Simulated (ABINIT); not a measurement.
**Quasiparticle gap of CsBr (Pm-3m) in ABINIT**

How does a plane-wave GW calculation on CsBr (Pm-3m) run from the first input to the gap?

Calculated with ABINIT 10.8.3; PBE and many-body steps on it, plane waves.

The database entry behind the starting cell differs from later determinations by our own check (0.1 to 0.3 % short, probably kX units), so it need not match the best structure at ambient conditions.

## 1. The starting structure

The structure is cubic, space group Pm-3m (No. 221). The conventional cell has a = 4.286 Å, b = 4.286 Å, c = 4.286 Å, α = 90.00°, β = 90.00°, γ = 90.00°. Nearest to Cs lie 8 Br at 3.71 Å. Nearest to Br lie 8 Cs at 3.71 Å. Farther neighbours and most contacts between anions are not listed.

As a file:

```cif
data_structure
_symmetry_space_group_name_H-M 'P 1'
_symmetry_Int_Tables_number 1
_cell_length_a 4.2860
_cell_length_b 4.2860
_cell_length_c 4.2860
_cell_angle_alpha 90.000
_cell_angle_beta 90.000
_cell_angle_gamma 90.000
_cell_volume 78.73
loop_
_atom_site_label
_atom_site_type_symbol
_atom_site_fract_x
_atom_site_fract_y
_atom_site_fract_z
_atom_site_occupancy
Cs1 Cs 0.00000 0.00000 0.00000 1
Br2 Br 0.50000 0.50000 0.50000 1
```

The cell and positions come from the Crystallography Open Database and are kept as given unless a step says otherwise. Spin-orbit coupling is left out unless a step names it.

## 2. Ground state

This step: ABINIT 10.8.3; DFT, PBE, plane waves, norm-conserving pseudopotentials.

The ground-state density comes first.

The input, run.abi:

```
acell 3*1.0 Angstrom
rprim 
  4.286000000000 0.000000000000 0.000000000000
  0.000000000000 4.286000000000 0.000000000000
  0.000000000000 0.000000000000 4.286000000000
ntypat 2
znucl 55 35
natom 2
typat 1 2
xred 
  0.000000000000 0.000000000000 0.000000000000
  0.500000000000 0.500000000000 0.500000000000
pp_dirpath "pseudos"
pseudos "Cs.upf, Br.upf"
ecut 19
ngkpt 6 6 6
nshiftk 1
shiftk 0 0 0
kptopt 1
chksymbreak 0
nband 13
occopt 1
tolvrs 1e-10
nstep 60
prtwf 0
optforces 0
optstress 0
indata_prefix "in"
outdata_prefix "out"
tmpdata_prefix "tmp"
```

Run with:

```
> OMP_NUM_THREADS=1 mpirun -n 4 abinit run.abi > log
```

Numbers of over 12 decimals in the logs are rounded to 6 here.

What it wrote:

```text
.Version 10.8.3 of ABINIT. v10.8.2 released Aug 2026.

 Symmetries : space group Pm -3 m (#221); Bravais cP (primitive cubic)
================================================================================
 Values of the parameters that define the memory need of the present run
     intxc =       0    ionmov =       0      iscf =       7    lmnmax =       8
     lnmax =       8     mgfft =      32  mpssoang =       4    mqgrid =    3001
     natom =       2  nloc_mem =       1    nspden =       1   nspinor =       1
    nsppol =       1      nsym =      48    n1xccc =    2501    ntypat =       2
    occopt =       1   xclevel =       2
-    mband =          13        mffmem =           1         mkmem =           5
       mpw =        2120          nfft =       32768          nkpt =          20
================================================================================
  Rough estimation (10% accuracy) of disk space for files :
================================================================================

--------------------------------------------------------------------------------
------------- Echo of variables that govern the present computation ------------
--------------------------------------------------------------------------------
 -outvars: echo values of preprocessed input variables --------
            acell      1.8897261259E+00  1.8897261259E+00  1.8897261259E+00 Bohr

      chksymbreak           0
             ecut      1.90000000E+01 Hartree
-          fftalg         312

              ixc     -101130
              kpt      0.00000000E+00  0.00000000E+00  0.00000000E+00
                       1.66666667E-01  0.00000000E+00  0.00000000E+00
                       3.33333333E-01  0.00000000E+00  0.00000000E+00
                       5.00000000E-01  0.00000000E+00  0.00000000E+00
                       1.66666667E-01  1.66666667E-01  0.00000000E+00
                       3.33333333E-01  1.66666667E-01  0.00000000E+00
                       5.00000000E-01  1.66666667E-01  0.00000000E+00
                       3.33333333E-01  3.33333333E-01  0.00000000E+00
                       5.00000000E-01  3.33333333E-01  0.00000000E+00
   [... 9 further rows ...]
                       5.00000000E-01  5.00000000E-01  3.33333333E-01
                       5.00000000E-01  5.00000000E-01  5.00000000E-01
         kptrlatt        6    0    0      0    6    0      0    0    6
          kptrlen      4.85961971E+01
P           mkmem           5
            natom           2
            nband          13
            ngfft          32      32      32
             nkpt          20
            nstep          60
             nsym          48
           ntypat           2
              occ      2.000000  2.000000  2.000000  2.000000  2.000000  2.000000
                       2.000000  2.000000  0.000000  0.000000  0.000000  0.000000
                       0.000000
        optforces           0
        optstress           0
            prtwf           0
            rprim      4.2860000000E+00  0.0000000000E+00  0.0000000000E+00
[...]
spgroup         221

           tolvrs      1.00000000E-10

             xred      0.0000000000E+00  0.0000000000E+00  0.0000000000E+00
[...]
znucl       55.00000   35.00000

================================================================================

 chkinp: Checking input parameters for consistency.

================================================================================
== DATASET  1 ==================================================================
-   mpi_nproc: 4, omp_nthreads: 1 (-1 if OMP is not activated)

--- !DatasetInfo
iteration_state: {dtset: 1, }
dimensions: {natom: 2, nkpt: 20, mband: 13, nsppol: 1, nspinor: 1, nspden: 1, mpw: 2120, }
cutoff_energies: {ecut:  19.0, pawecutdg:  -1.0, }
electrons: {nelect:   1.60000000E+01, charge:   0.00000000E+00, occopt:   1.00000000E+00, tsmear:   1.00000000E-02, }

 Real(R)+Recip(G) space primitive vectors, cartesian coordinates (Bohr,Bohr^-1):
 R(1)=  8.0993662  0.0000000  0.0000000  G(1)=  0.1234665  0.0000000  0.0000000
 R(2)=  0.0000000  8.0993662  0.0000000  G(2)=  0.0000000  0.1234665  0.0000000
 R(3)=  0.0000000  0.0000000  8.0993662  G(3)=  0.0000000  0.0000000  0.1234665
 Unit cell volume ucvol=  5.3131625E+02 bohr^3
 Angles (23,13,12)=  9.00000000E+01  9.00000000E+01  9.00000000E+01 degrees

 getcut: wavevector=  0.0000  0.0000  0.0000  ngfft=  32  32  32
         ecut(hartree)=     19.000   => boxcut(ratio)=   2.01352

--- Pseudopotential description ------------------------------------------------
- Cs Generated using ONCVPSP code by D. R. Hamann
- 55.00000   9.00000  171031                  znucl, zion, pspdat
12 -101130 3 -1 2414                          pspcod,pspxc,lmax,lloc,mmax
     nproj     2     2     2     2
  pspatm : epsatm=   22.81663564
         --- l  ekb(1:nproj) -->
[...]
pspatm: atomic psp has been read  and splines computed

- Br Generated using ONCVPSP code by D. R. Hamann
- 35.00000   7.00000  171031                  znucl, zion, pspdat
12 -101130 2 -1 1098                          pspcod,pspxc,lmax,lloc,mmax
     nproj     2     2     2     0
  pspatm : epsatm=   11.64859065
         --- l  ekb(1:nproj) -->
[...]
2    2.589748    0.385882
 pspatm: atomic psp has been read  and splines computed

   5.51443621E+02                                ecore*ucvol(ha*bohr**3)
--------------------------------------------------------------------------------

_setup2: Arith. and geom. avg. npw (full set) are    2102.032    2102.007

================================================================================

--- !BeginCycle
iteration_state: {dtset: 1, }
solver: {iscf: 7, nstep: 60, nline: 4, wfoptalg: 0, }
tolerances: {tolvrs: 1.00E-10, }

     iter   Etot(hartree)      deltaE(h)  residm     vres2
 ETOT  1  -39.218000574492    -3.922E+01 3.173E-02 4.995E+01
 ETOT  2  -39.238769411973    -2.077E-02 1.849E-03 1.033E+00
 ETOT  3  -39.238977399909    -2.080E-04 2.454E-03 2.544E-01
 ETOT  4  -39.239014366651    -3.697E-05 2.180E-03 5.474E-03
 ETOT  5  -39.239015105609    -7.390E-07 1.723E-03 1.086E-04
 ETOT  6  -39.239015121802    -1.619E-08 6.649E-04 6.972E-06
 ETOT  7  -39.239015122626    -8.231E-10 2.507E-04 1.429E-07
 ETOT  8  -39.239015122660    -3.446E-11 8.718E-05 1.956E-09
 ETOT  9  -39.239015122662    -1.833E-12 3.300E-05 5.953E-11

 At SCF step    9       vres2   =  5.95E-11 < tolvrs=  1.00E-10 =>converged.

--- !ResultsGS
iteration_state: {dtset: 1, }
comment   : Summary of ground state results
lattice_vectors:
- [  8.0993662,   0.0000000,   0.0000000, ]
- [  0.0000000,   8.0993662,   0.0000000, ]
- [  0.0000000,   0.0000000,   8.0993662, ]
lattice_lengths: [   8.09937,    8.09937,    8.09937, ]
lattice_angles: [ 90.000,  90.000,  90.000, ] # degrees, (23, 13, 12)
lattice_volume:   5.3131625E+02
convergence: {deltae: -1.833E-12, res2:  5.953E-11, residm:  3.300E-05, diffor:  0.000E+00, }
etotal    :  -3.92390151E+01
entropy   :   0.00000000E+00
fermie    :   5.01902092E-02
cartesian_stress_tensor: null
pressure_GPa: null
xred      :
- [  0.0000E+00,   0.0000E+00,   0.0000E+00, Cs]
- [  5.0000E-01,   5.0000E-01,   5.0000E-01, Br]
cartesian_forces: null
force_length_stats: {min: null, max: null, mean: null, }

 Integrated electronic density in atomic spheres:
 ------------------------------------------------
 Atom  Sphere_radius  Integrated_density
    1        2.00000          4.53484597
    2        2.00000          4.27415450
================================================================================

 ----iterations are completed or convergence reached----

 Mean square residual over all n,k,spin=   35.821E-08; max=  33.003E-06
 reduced coordinates (array xred) for    2 atoms
       0.000000000000      0.000000000000      0.000000000000
       0.500000000000      0.500000000000      0.500000000000
 rms dE/dt=  0.0000E+00; max dE/dt=  0.0000E+00; dE/dt below (all hartree)
    1       0.000000000000      0.000000000000      0.000000000000
    2       0.000000000000      0.000000000000      0.000000000000

 cartesian coordinates (angstrom) at end:
    1      0.000000     0.000000     0.000000
    2      2.143000     2.143000     2.143000
 length scales=  1.889726125908  1.889726125908  1.889726125908 bohr
              =  1.000000000000  1.000000000000  1.000000000000 angstroms
 prteigrs : about to open file out_EIG
 Fermi (or HOMO) energy (hartree) =   0.05019   Average Vxc (hartree)=  -0.30060
 Eigenvalues (hartree) for nkpt=  20  k points:
 kpt#   1, nband= 13, wtk=  0.00463, kpt=  0.0000  0.0000  0.0000 (reduced coord)
  -0.67626   -0.40436   -0.18348   -0.18348   -0.18348    0.05019    0.05019    0.05019
   0.21655    0.23134    0.23134    0.38629    0.38629
 prteigrs : prtvol=0 or 1, do not print more k-points.

--- !EnergyTerms
iteration_state     : {dtset: 1, }
comment             : Components of total free energy in Hartree
kinetic             :  9.59035820555039E+00
hartree             :  4.41320230965620E+00
xc                  : -1.21208947219005E+01
Ewald energy        : -2.90079862032438E+01
psp_core            :  1.03788208320150E+00
local_psp           : -1.85936603533746E+01
non_local_psp       :  5.44208355744894E+00
total_energy        : -3.92390151226619E+01
total_energy_eV     : -1.06774799641464E+03
band_energy         : -3.11270047544528E+00

== END DATASET(S) ==============================================================
================================================================================

 -outvars: echo values of variables after computation  --------
           etotal     -3.9239015123E+01
            nband          13
             nkpt          20
          spgroup         221
 [... the other variables as echoed above ...]

 Calculation completed.
```

Run time: 5.5 s. Hardware: 4 MPI ranks of Arm Neoverse V1, shared host; peak memory 0.25 GiB; 22 s of CPU time.

This step gave:

```yaml
total_energy: -1067.7480 eV
gap: 4.527 eV
k_of_the_valence_top: 0, 0, 0
k_of_the_conduction_bottom: 0, 0, 0
least_direct_gap: 4.527 eV
```

The gap is direct, at Γ.

## 3. Bands along the symmetry lines

Levels along a band path, at the cheap level, show where the edges lie and whether the meshes to come will hold them.

The input, run.abi:

```
acell 3*1.0 Angstrom
rprim 
  4.286000000000 0.000000000000 0.000000000000
  0.000000000000 4.286000000000 0.000000000000
  0.000000000000 0.000000000000 4.286000000000
ntypat 2
znucl 55 35
natom 2
typat 1 2
xred 
  0.000000000000 0.000000000000 0.000000000000
  0.500000000000 0.500000000000 0.500000000000
pp_dirpath "pseudos"
pseudos "Cs.upf, Br.upf"
ecut 19
iscf -2
irdden 1
kptopt 0
nkpt 50
kpt 
  0.00000000 0.00000000 0.00000000
  0.00000000 0.06250000 0.00000000
  0.00000000 0.12500000 0.00000000
  0.00000000 0.18750000 0.00000000
  0.00000000 0.25000000 0.00000000
  0.00000000 0.31250000 0.00000000
  0.00000000 0.37500000 0.00000000
  0.00000000 0.43750000 0.00000000
  0.00000000 0.50000000 0.00000000
  0.06250000 0.50000000 0.00000000
  0.12500000 0.50000000 0.00000000
  0.18750000 0.50000000 0.00000000
  0.25000000 0.50000000 0.00000000
  0.31250000 0.50000000 0.00000000
  0.37500000 0.50000000 0.00000000
  0.43750000 0.50000000 0.00000000
  0.50000000 0.50000000 0.00000000
  0.43750000 0.43750000 0.00000000
  0.37500000 0.37500000 0.00000000
  0.31250000 0.31250000 0.00000000
  0.25000000 0.25000000 0.00000000
  0.18750000 0.18750000 0.00000000
  0.12500000 0.12500000 0.00000000
  0.06250000 0.06250000 0.00000000
  0.00000000 0.00000000 0.00000000
  0.06250000 0.06250000 0.06250000
  0.12500000 0.12500000 0.12500000
  0.18750000 0.18750000 0.18750000
  0.25000000 0.25000000 0.25000000
  0.31250000 0.31250000 0.31250000
  0.37500000 0.37500000 0.37500000
  0.43750000 0.43750000 0.43750000
  0.50000000 0.50000000 0.50000000
  0.43750000 0.50000000 0.43750000
  0.37500000 0.50000000 0.37500000
  0.31250000 0.50000000 0.31250000
  0.25000000 0.50000000 0.25000000
  0.18750000 0.50000000 0.18750000
  0.12500000 0.50000000 0.12500000
  0.06250000 0.50000000 0.06250000
  0.00000000 0.50000000 0.00000000
  0.50000000 0.50000000 0.50000000
  0.50000000 0.50000000 0.43750000
  0.50000000 0.50000000 0.37500000
  0.50000000 0.50000000 0.31250000
  0.50000000 0.50000000 0.25000000
  0.50000000 0.50000000 0.18750000
  0.50000000 0.50000000 0.12500000
  0.50000000 0.50000000 0.06250000
  0.50000000 0.50000000 0.00000000
istwfk *1
nband 15
nbdbuf 2
tolwfr 1e-08
nstep 40
prtwf 0
prtvol 0
indata_prefix "in"
outdata_prefix "out"
tmpdata_prefix "tmp"
```

What it wrote:

```text
.Version 10.8.3 of ABINIT. v10.8.2 released Aug 2026.

 Symmetries : space group Pm -3 m (#221); Bravais cP (primitive cubic)
[... echo of the input left out ...]
== DATASET  1 ==================================================================
-   mpi_nproc: 4, omp_nthreads: 1 (-1 if OMP is not activated)

--- !DatasetInfo
iteration_state: {dtset: 1, }
dimensions: {natom: 2, nkpt: 50, mband: 15, nsppol: 1, nspinor: 1, nspden: 1, mpw: 2176, }
cutoff_energies: {ecut:  19.0, pawecutdg:  -1.0, }
electrons: {nelect:   1.60000000E+01, charge:   0.00000000E+00, occopt:   1.00000000E+00, tsmear:   1.00000000E-02, }

 Real(R)+Recip(G) space primitive vectors, cartesian coordinates (Bohr,Bohr^-1):
 R(1)=  8.0993662  0.0000000  0.0000000  G(1)=  0.1234665  0.0000000  0.0000000
 R(2)=  0.0000000  8.0993662  0.0000000  G(2)=  0.0000000  0.1234665  0.0000000
 R(3)=  0.0000000  0.0000000  8.0993662  G(3)=  0.0000000  0.0000000  0.1234665
 Unit cell volume ucvol=  5.3131625E+02 bohr^3
 Angles (23,13,12)=  9.00000000E+01  9.00000000E+01  9.00000000E+01 degrees

 getcut: wavevector=  0.0000  0.0000  0.0000  ngfft=  32  32  32
         ecut(hartree)=     19.000   => boxcut(ratio)=   2.01352

--- Pseudopotential description ------------------------------------------------
- Cs Generated using ONCVPSP code by D. R. Hamann
- 55.00000   9.00000  171031                  znucl, zion, pspdat
12 -101130 3 -1 2414                          pspcod,pspxc,lmax,lloc,mmax
     nproj     2     2     2     2
  pspatm : epsatm=   22.81663564
         --- l  ekb(1:nproj) -->
             0    6.176104    0.756334
             1    6.263084    0.786397
             2    3.737592    0.906929
[...]
pspatm: atomic psp has been read  and splines computed

- Br Generated using ONCVPSP code by D. R. Hamann
- 35.00000   7.00000  171031                  znucl, zion, pspdat
12 -101130 2 -1 1098                          pspcod,pspxc,lmax,lloc,mmax
     nproj     2     2     2     0
  pspatm : epsatm=   11.64859065
         --- l  ekb(1:nproj) -->
[...]
pspatm: atomic psp has been read  and splines computed

--------------------------------------------------------------------------------

================================================================================
 prteigrs : about to open file out_EIG
 Non-SCF case, kpt    1 (  0.00000  0.00000  0.00000), residuals and eigenvalues=
  9.17E-09  6.53E-09  3.83E-09  5.51E-09  7.50E-09  3.40E-09  7.92E-09  7.44E-09
  7.36E-09  4.75E-09  6.63E-09  5.88E-09  7.30E-09  1.58E-08  6.58E-07
 -6.7626E-01 -4.0436E-01 -1.8348E-01 -1.8348E-01 -1.8348E-01  5.0190E-02
  5.0190E-02  5.0190E-02  2.1655E-01  2.3134E-01  2.3134E-01  3.8629E-01
[...]
Non-SCF case, kpt    2 (  0.00000  0.06250  0.00000), residuals and eigenvalues=
  5.90E-09  7.93E-09  9.14E-09  7.10E-09  7.95E-09  8.62E-09  2.59E-09  6.00E-09
[...]
5.92E-09  4.52E-09  7.33E-09  4.57E-09  7.58E-09  5.66E-09  3.73E-09  5.25E-09
  3.30E-09  4.50E-09  8.26E-09  6.19E-09  4.89E-09  7.94E-09  4.68E-07
[...]
Non-SCF case, kpt   49 (  0.50000  0.50000  0.06250), residuals and eigenvalues=
[...]
Non-SCF case, kpt   50 (  0.50000  0.50000  0.00000), residuals and eigenvalues=
[...]
-6.7259E-01 -4.0061E-01 -2.0515E-01 -2.0515E-01 -1.7714E-01  2.9133E-02
  2.9133E-02  5.0045E-02  2.4425E-01  2.5289E-01  3.1652E-01  3.1652E-01
[...]
--- !ResultsGS
iteration_state: {dtset: 1, }
comment   : Summary of ground state results
lattice_vectors:
- [  8.0993662,   0.0000000,   0.0000000, ]
- [  0.0000000,   8.0993662,   0.0000000, ]
- [  0.0000000,   0.0000000,   8.0993662, ]
lattice_lengths: [   8.09937,    8.09937,    8.09937, ]
lattice_angles: [ 90.000,  90.000,  90.000, ] # degrees, (23, 13, 12)
lattice_volume:   5.3131625E+02
convergence: {deltae:  0.000E+00, res2:  0.000E+00, residm:  9.983E-09, diffor:  0.000E+00, }
etotal    :  -3.92390151E+01
entropy   :   0.00000000E+00
fermie    :   5.01902092E-02
cartesian_stress_tensor: null
pressure_GPa: null
xred      :
- [  0.0000E+00,   0.0000E+00,   0.0000E+00, Cs]
- [  5.0000E-01,   5.0000E-01,   5.0000E-01, Br]
cartesian_forces: null
force_length_stats: {min: null, max: null, mean: null, }

 Integrated electronic density in atomic spheres:
 ------------------------------------------------
 Atom  Sphere_radius  Integrated_density
[...]
================================================================================

 ----iterations are completed or convergence reached----

 Mean square residual over all n,k,spin=   66.837E-10; max=  99.833E-10
 reduced coordinates (array xred) for    2 atoms
       0.000000000000      0.000000000000      0.000000000000
       0.500000000000      0.500000000000      0.500000000000

 cartesian coordinates (angstrom) at end:
    1      0.000000     0.000000     0.000000
    2      2.143000     2.143000     2.143000
 length scales=  1.889726125908  1.889726125908  1.889726125908 bohr
              =  1.000000000000  1.000000000000  1.000000000000 angstroms
 prteigrs : about to open file out_EIG
 Eigenvalues (hartree) for nkpt=  50  k points:
 kpt#   1, nband= 15, wtk=  1.00000, kpt=  0.0000  0.0000  0.0000 (reduced coord)
[...]
kpt#   2, nband= 15, wtk=  1.00000, kpt=  0.0000  0.0625  0.0000 (reduced coord)
[...]
kpt#   3, nband= 15, wtk=  1.00000, kpt=  0.0000  0.1250  0.0000 (reduced coord)
[...]
kpt#  49, nband= 15, wtk=  1.00000, kpt=  0.5000  0.5000  0.0625 (reduced coord)
  -0.67253   -0.40051   -0.20490   -0.20490   -0.17802    0.02827    0.02827    0.04791
   0.24782    0.25680    0.31729    0.31729    0.45469    0.45474    0.46237
 kpt#  50, nband= 15, wtk=  1.00000, kpt=  0.5000  0.5000  0.0000 (reduced coord)
  -0.67259   -0.40061   -0.20515   -0.20515   -0.17714    0.02913    0.02913    0.05005
   0.24425    0.25289    0.31652    0.31652    0.45661    0.45661    0.46181

== END DATASET(S) ==============================================================
================================================================================

 -outvars: echo values of variables after computation  --------
            nband          15
             nkpt          50
          spgroup         221
 [... the other variables as echoed above ...]

 Calculation completed.
```

It took 7.9 s on 4 MPI ranks; peak memory 0.25 GiB; 31 s of CPU time.

This step gave:

- gap: 4.527 eV
- k of the valence top: 0, 0, 0
- k of the conduction bottom: 0, 0, 0
- least direct gap: 4.527 eV

The gap is 4.527 eV, as in the run before at this level.

The electronic bands at the labelled points (eV, zero at the top of the highest filled band; v1 is the highest filled band, c1 the lowest empty one):

```tsv
point	v4	v3	v2	v1	c1	c2	c3	c4
Γ	-6.36	0.00	0.00	0.00	4.53	4.93	4.93	9.15
halfway	-6.31	-0.75	-0.10	-0.10	5.31	5.83	6.18	8.89
X	-6.25	-1.32	-0.21	-0.21	5.94	7.32	7.78	8.19
halfway	-6.22	-0.93	-0.42	-0.11	5.86	6.31	7.92	7.94
M	-6.19	-0.57	-0.57	0.00	5.28	5.52	7.25	7.25
halfway	-6.26	-0.78	-0.34	-0.10	5.78	6.14	6.97	7.98
Γ	-6.36	0.00	0.00	0.00	4.53	4.93	4.93	9.15
halfway	-6.53	-0.54	-0.54	-0.54	6.94	7.04	7.04	7.55
R	-6.76	-1.17	-1.17	-1.17	8.34	8.34	8.34	9.17
halfway	-6.52	-0.88	-0.73	-0.32	6.57	6.80	7.13	8.05
X	-6.25	-1.32	-0.21	-0.21	5.94	7.32	7.78	8.19
jump to R	-6.76	-1.17	-1.17	-1.17	8.34	8.34	8.34	9.17
halfway	-6.49	-0.88	-0.88	-0.66	6.72	6.88	7.59	7.59
M	-6.19	-0.57	-0.57	0.00	5.28	5.52	7.25	7.25
```

(Continued in part 2 of 2.)

[Paths, hosts, dates, memory and timing lines, banners, echoed tables and standing remarks are left out of the program output.]

[Logs are printed without paths, hosts, clocks, repeated set-up lines and the standing remarks that a program may print on its own settings, such as how far it seeks lower states.]

[Runs of the session that timed out or met a known fault of the program may be left out.]

[Hosts, paths, dates, database ids (printed as entryN), source tags and the programs' standing remarks are cut or masked in the printed files.]

[G0W0 gaps are taken among the corrected bands and points alone; a level outside them can change the order at an edge.]

[Where the unnamed code stands beside ABINIT at settings called matched, ABINIT's density can come from a denser mesh and the files from another edition; pairs whose starting gaps differed by over 0.03 eV were left out, so agreement reads better than it is.]
